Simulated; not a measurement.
**Magnetic state of GdMg from several starts**

A self-consistent run ends on one state, which hangs on the start. Several orders of GdMg are therefore started and their energies compared.

Calculated with an electronic-structure code; LDA with U = 3.6 eV on Gd f; plane-wave spin-polarised DFT, collinear, default PAW files, self-consistent single point.

This is a report of a sequence of runs, with most program output left out.

In doubt: warnings of the run leave room for a lower electronic state (steps 3, 4), so energies may not be the lowest and differences between runs may mislead; couplings from runs with rigid moments are approximate, which bears on exchange couplings and what follows from them.

## Step 1: Set-up

Symmetry: Pm-3m, No. 221, cubic system. The conventional cell has a = 3.824 Å, b = 3.824 Å, c = 3.824 Å, α = 90.00°, β = 90.00°, γ = 90.00°. Nearest to Gd lie 8 Mg at 3.31 Å. Nearest to Mg lie 8 Gd at 3.31 Å. Farther neighbours are not listed.

## Step 2: Start 1: ferro +

The first start has every moment pointing the same way.

Contents of input.yaml:

```yaml
crystal:
  lattice:
    - [3.824, 0.0, 0.0]
    - [0.0, 3.824, 0.0]
    - [0.0, 0.0, 3.824]
  atoms:
    - { symbol: Gd, position: [0.0, 0.0, 0.0], spin: 7.0 }
    - { symbol: Mg, position: [0.5, 0.5, 0.5] }
magnetization:
  spin_polarized: true
kpoints:
  mp_grid: { grid: [10, 10, 10] }
hamiltonian:
  xc: lda
  hubbard: { sites: [{ species: Gd, l: f, u_eff: 3.6 }] }
scf:
  occupations: { method: fermi_dirac, width: 0.15 }
checkpoint:
  write: ground.run
  compress: false
  write_wavefunctions: false
  write_every: 100000
```

Run with:

```
$ dft run input.yaml --threads 2 --pin off --max-ram 5120MiB --backend cpu --events-out ev --progress --plain --runs-dir out
```

Elapsed: 11 s, on 2 threads of Arm Neoverse N1, shared host; peak memory 0.45 GiB.

Site moment by atom:

```
atom  site moment (μB)
 Gd1              7.28
 Mg2              0.04
```

The run ends ferromagnetic, with moments up to 7.28 μB.

## Step 3: Start 2: antiferro q=(0,1/2,1/2) +−

Wavevectors q are in fractions of the reciprocal vectors of the first cell as typed.

Now an order with opposed moments, at the same cutoff and smearing.

The cell is doubled to 4 atoms to hold this order.

input.yaml, the sections that differ from step 2:

```yaml
crystal:
  lattice:
    - [3.824, 0.0, 0.0]
    - [0.0, 7.648, 0.0]
    - [0.0, 3.824, 3.824]
  atoms:
    - { symbol: Gd, position: [0.0, 0.0, 0.0], spin: 7.0 }
    - { symbol: Gd, position: [0.0, 0.5, 0.0], spin: -7.0 }
    - { symbol: Mg, position: [0.5, 0.0, 0.5] }
    - { symbol: Mg, position: [0.5, 0.5, 0.5] }
kpoints:
  mp_grid: { grid: [10, 5, 10] }
# magnetization, hamiltonian, scf, checkpoint: as in step 2
```

The job ended after 34 s (2 threads; peak memory 0.81 GiB).

Site moment by atom:

```
atom  site moment (μB)
 Gd1              7.27
 Gd2             -7.27
 Mg3              0.00
 Mg4              0.00
```

The run ends antiferromagnetic, with moments up to 7.27 μB, 0.680 meV an atom above the first run in free energy.

## Step 4: Start 3: antiferro q=(1/2,1/2,1/2) +−

A self-consistent run from these starting moments shows which magnetic state they lead to.

The cell is doubled to 4 atoms to hold this order.

This run holds the same structure in another cell (a 3.824 → 7.648 Å, b 7.648 → 5.408 Å, α 45.0 → 60.0°, β 90.0 → 45.0°, γ 90.0 → 45.0°).

input.yaml, the sections that differ from step 3:

```yaml
crystal:
  lattice:
    - [7.648, 0.0, 0.0]
    - [3.824, 3.824, 0.0]
    - [3.824, 0.0, 3.824]
  atoms:
    - { symbol: Gd, position: [0.0, 0.0, 0.0], spin: 7.0 }
    - { symbol: Gd, position: [0.5, 0.0, 0.0], spin: -7.0 }
    - { symbol: Mg, position: [0.75, 0.5, 0.5] }
    - { symbol: Mg, position: [0.25, 0.5, 0.5] }
kpoints:
  mp_grid: { grid: [5, 10, 10] }
# magnetization, hamiltonian, scf, checkpoint: as in step 3
```

Wall time 14 s (2 threads); peak memory 0.57 GiB; 27 s of CPU time.

Site moment by atom:

```
atom  site moment (μB)
 Gd1              7.20
 Gd2             -7.20
 Mg3              0.00
 Mg4              0.00
```

The run ends antiferromagnetic, with moments up to 7.20 μB, 10.7 meV an atom above the first run in free energy.

## Step 5: Run 4 (antiferro q=(0,0,1/2) +−)

The density is converged from the given moments; the state reached depends on that start.

This order needs a doubled cell of 4 atoms.

This run holds the same structure in another cell (a 7.648 → 3.824 Å, b 5.408 → 3.824 Å, c 5.408 → 7.648 Å, α 60.0 → 90.0°, β 45.0 → 90.0°, γ 45.0 → 90.0°).

input.yaml, the sections that differ from step 4:

```yaml
crystal:
  lattice:
    - [3.824, 0.0, 0.0]
    - [0.0, 3.824, 0.0]
    - [0.0, 0.0, 7.648]
  atoms:
    - { symbol: Gd, position: [0.0, 0.0, 0.0], spin: 7.0 }
    - { symbol: Gd, position: [0.0, 0.0, 0.5], spin: -7.0 }
    - { symbol: Mg, position: [0.5, 0.5, 0.25] }
    - { symbol: Mg, position: [0.5, 0.5, 0.75] }
kpoints:
  mp_grid: { grid: [10, 10, 5] }
# magnetization, hamiltonian, scf, checkpoint: as in step 4
```

The job ended after 28 s (2 threads; peak memory 0.76 GiB).

The run ends antiferromagnetic, with moments up to 7.28 μB, 1.58 meV an atom below the first run in free energy.

## Step 6: The states side by side

Lowest of the starts tried; no proof of the ground state. Ranking, by row:

```
                 typed order        final state  order kept  energy over the lowest (meV an atom)  energy (meV a magnetic atom)  largest moment (μB)  net moment (μB a cell)  atoms
    antiferro q=(0,0,1/2) +-  antiferromagnetic         yes                                     0                             0                7.279                       0      4
                     ferro +      ferromagnetic         yes                                 1.582                         3.164                7.279                    7.62      2
  antiferro q=(0,1/2,1/2) +-  antiferromagnetic         yes                                 2.262                         4.525                7.273                       0      4
antiferro q=(1/2,1/2,1/2) +-  antiferromagnetic         yes                                 12.26                         24.51                7.196                       0      4
```

## Step 7: Do the couplings give these energies?

Couplings from a run on the lowest state (rigid moments), for some of the shells:

```
 pair  distance (Å)  mean J (meV)  range within the shell (meV)
Gd–Gd          3.82          1.77                           1.4
Gd–Gd          5.41        -0.753                         0.036
Gd–Gd          6.62       -0.0108                             0
Gd–Gd          7.65        0.0280                         0.052
Gd–Gd          8.55        0.0373                         0.034
Gd–Gd          9.37        0.0949                         0.022
```

With E = −Σ J e·e over ordered pairs, summed pair by pair out to 10.82 Å, the orders cost (meV a magnetic atom):

```
                 typed order  self-consistent  from the couplings
    antiferro q=(0,0,1/2) +-              0.0                 0.0
                     ferro +              3.2                 5.2
  antiferro q=(0,1/2,1/2) +-              4.5                 9.3
antiferro q=(1/2,1/2,1/2) +-             24.5                28.1
```

## Step 8: What came out

```json
{
  "lowest state found": "antiferromagnetic (typed antiferro q=(0,0,1/2) +−)",
  "largest site moment in that state": "7.28 μB",
  "net moment a cell in that state": "0 μB",
  "next state": "ferromagnetic, 3.16 meV a magnetic atom higher"
}
```

Of the runs that finished, the antiferromagnetic state from the start «antiferro q=(0,0,1/2) +−» lies lowest, with moments up to 7.28 μB, 3.2 meV a magnetic atom below the next, a ferromagnetic state. The moments on Gd change by no more than 2 % between the orders, so they keep their size. The couplings rank the orders as the self-consistent runs do; the largest miss is 4.76 meV, on an order at 4.52 meV. The smearing matters: by the energies extrapolated to zero width, «ferro +» would come first. These are free energies at a smearing of 0.15 eV.

Caveats: Only free energies at a smearing of 0.15 eV are compared; with states at the Fermi level the differences shift at zero width. Only the starts of this study were tried, which is no proof of the ground state: further patterns and wavevectors are not in the ranking. The cell is a database entry; whether it is the phase that this substance takes at low temperature was not checked, so the results belong to this structure alone. The 4f shell is half filled, so it carries no orbital moment to first order.

[Logs and program files are shortened in this print: banners, set-up blocks, solver, clock and traceback lines can be left out without a mark of their own.]

[Logs are printed without paths, hosts, clocks, repeated set-up lines and the standing remarks that a program may print on its own settings, such as how far it seeks lower states.]

[Hosts, paths, dates, database ids (printed as entryN), source tags and the programs' standing remarks are cut or masked in the printed files.]

[Where a cell is said to come from a database of computed structures, the database is the Materials Project.]
